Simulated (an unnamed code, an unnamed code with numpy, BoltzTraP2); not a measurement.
# Strain and the band edges of CdS (Hawleyite), part 2 of 2

Wanted: volume and shear deformation potentials of CdS (Hawleyite), with elastic constants from the same runs.

unnamed code; DFT LDA, scalar-relativistic, plane waves, PAW; PAW set soft_1.

So far. Step 7 (Strained cell: along z, -0.5 %): The run ends at a pressure of -2.15 GPa.

**9. Strained cell: shear along [111], -0.5 %**

The same strain reversed: the difference of the two runs gives the linear term.

The cell differs from the one that the last finished run ended in (a 4.145 → 4.104 Å, b 4.145 → 4.104 Å, c 4.145 → 4.104 Å, α 59.3 → 60.7°, β 59.3 → 60.7°, γ 59.3 → 60.7°).

input.yaml

```yaml
crystal:
  lattice:
    - [-0.029165, 2.9019175, 2.9019175]
    - [2.9019175, -0.029165, 2.9019175]
    - [2.9019175, 2.9019175, -0.029165]
  atoms:
    - { symbol: Cd, position: [0.0, 0.0, 0.0] }
    - { symbol: S, position: [0.75, 0.75, 0.75] }
kpoints:
  mp_grid: { grid: [6, 6, 6] }
hamiltonian:
  xc: lda
  pseudopotentials: { kind: paw, paw: { folder: soft_1 }, xc_functional: pbe }
scf:
  occupations: { method: gaussian, width: 0.01 }
  n_extra_bands: 8
output:
  forces: true
  stress: true
  eigenvalues: true
  eigenstates: { kpoints: [[0.0, 0.0, 0.0], [0.0, 0.0, 0.0]] }
  write_potential: true
  volumetric_format: npy
relax:
  adjacent_minimum: "off"
  f_tol: 0.002
  max_steps: 30
```

The run is started by

```sh
dft run input.yaml --threads 4 --pin off --max-ram 9216MiB --backend cpu --events-out ev --progress --plain --runs-dir out
```

Numbers of over 12 decimals in the logs are rounded to 6 here.

What it wrote:

```text
[...]
Crystal: 2 atoms, lattice volume = 49.612 Å³
Basis set: ecut = 420 eV, 941 PW (Γ)
Bands: 21, of which v1, the nominal top of the filled ones, is band 13 counted from 1 (12 counted from 0)
Symmetry: 6 space group operations
[...]
k-points: 32 of 216 (time reversal used)
[...]
k-point 31: bands = [... 9 lower, -0.2409, 2.1518, 5.8269, 5.8269, 9.3009, 13.3656, 13.3656, 13.8904, ... 4 higher]
--- Relaxed structure (4 steps of the walk, 4 accepted, 0 SCFs on fresh bases) ---
  F+E_penalty+E_count = -8988.68247786 eV   max|allowed force component| = 1.312e-4 eV/Å
  atoms:
    - { symbol: Cd, position: [0.00104372, 0.00104372, 0.00104372] }
    - { symbol: S, position: [0.748956, 0.748956, 0.748956] }
[key lines of the parts left out:]
SCF converged after 2 iterations
Free energy (F): -8988.682478 eV
Fermi energy:    7.077606 eV
P = ⅓ Tr σ = -2.4417 GPa (-24.417 kbar)
```

Elapsed: 2.6 s, on 4 threads of Arm Neoverse V2, shared host; peak memory 0.34 GiB.

From the run's Fermi level; bands 1 to 13 are filled. Levels at the listed points:

```
k1  k2  k3  band 11 (eV)  band 12 (eV)  band 13 (eV)  band 14 (eV)  band 15 (eV)  band 16 (eV)
 0   0   0       -0.4663       -0.4663       -0.4123        0.4123         5.827         5.827
 0   0   0       -0.4663       -0.4663       -0.4123        0.4123         5.827         5.827
```

The relaxation ends 0.5 meV an atom lower, with a largest force component of 1.3e-4 eV/Å.

**10. Deformation potentials**

Levels of different cells share no zero. Differences between bands need none; single edges are taken against the potential at the nuclei and a deep semicore band.

This step: DFT LDA, scalar-relativistic, plane waves, PAW; PAW set soft_1 (unnamed code with numpy post-processing).

Numbers from this step:

| Item | Value |
| --- | --- |
| bulk modulus | 56.6 GPa |
| conduction volume potential | -4.151 eV, from the deepest semicore band |
| valence volume potential | -2.025 eV, from the deepest semicore band |
| C11 | 72 GPa |
| C12 | 48.8 GPa |
| C44 | 29.1 GPa |
| shear deformation potential b | -1.033 eV (Bir-Pikus, valence band at Γ) |
| shear deformation potential d | -2.187 eV (Bir-Pikus, valence band at Γ) |
| effective acoustic potentials | 4.15, 4.19 eV, electrons and holes, as the scattering model takes them: the volume part, with a shear part where a uniaxial potential or b and d were obtained; below cubic symmetry the r.m.s. over the strain directions that were run, each counted once |
| volume deformation potential of the gap | -2.126 eV, dE_gap/dlnV |
| pressure coefficient of the gap | 37.6 meV/GPa |

Central differences at +-0.005; hydro per unit volume strain; trig: xy = yz = xz; mean over a degenerate set; potential at the nuclei: smooth potential under a Gaussian of 0.2 Å, mean over atoms; neither reference gives absolute potentials. Deformation, by row:

```
strain        band  point  kx (Å⁻¹)  ky (Å⁻¹)  kz (Å⁻¹)  dE/d(strain), from the electrostatic potential at the nuclei (eV)  the same from the deepest semicore band (eV)  lowest branch less the mean (eV)  highest branch less the mean (eV)
 hydro  conduction      Γ         0         0         0                                                             -4.331                                        -4.151                                 -                                  -
 hydro     valence      Γ         0         0         0                                                             -2.205                                        -2.025                                 0                                  0
    zz  conduction      Γ         0         0         0                                                             -4.332                                         -4.15                                 -                                  -
    zz     valence      Γ         0         0         0                                                             -2.206                                        -2.024                            -2.066                              1.033
  trig  conduction      Γ         0         0         0                                                             -0.021                                        -0.018                                 -                                  -
  trig     valence      Γ         0         0         0                                                              0.002                                         0.005                            -7.575                              3.788
```

One per cent more volume, by uniform scaling, moves the gap of 0.86 eV by -21 meV.

**11. Summary of results**

```
bulk modulus                            : 56.6 GPa
conduction volume potential             : -4.151 eV, from the deepest semicore band
valence volume potential                : -2.025 eV, from the deepest semicore band
C11                                     : 72 GPa
C12                                     : 48.8 GPa
C44                                     : 29.1 GPa
shear deformation potential b           : -1.033 eV (Bir-Pikus, valence band at Γ)
shear deformation potential d           : -2.187 eV (Bir-Pikus, valence band at Γ)
effective acoustic potentials           : 4.15, 4.19 eV, electrons and holes, as the scattering model takes them: the volume part, with a shear part where a uniaxial potential or b and d were obtained; below cubic symmetry the r.m.s. over the strain directions that were run, each counted once
volume deformation potential of the gap : -2.126 eV, dE_gap/dlnV
pressure coefficient of the gap         : 37.6 meV/GPa
```

In words: The gap changes by -2.13 eV per unit of uniform volume strain, and by 38 meV per GPa of hydrostatic pressure. Uniform shrinking of the cell opens the gap. Differences between bands need no reference. Shifts of a single edge depend on the reference, and neither one used here is absolute. Spin–orbit coupling is left out, which can shift and split bands of the heavier elements. The cell is held at the given size, where this functional leaves a pressure of -2.4 GPa; gaps, masses and elastic constants belong to that cell. The PAW files were made for PBE, whichever functional acts on the valence electrons.

[Launcher and loader lines and one remark on files are left out of these logs.]

[Logs are printed without paths, hosts, clocks, repeated set-up lines and the standing remarks that a program may print on its own settings, such as how far it seeks lower states.]

[Hosts, paths, dates, database ids (printed as entryN), source tags and the programs' standing remarks are cut or masked in the printed files.]
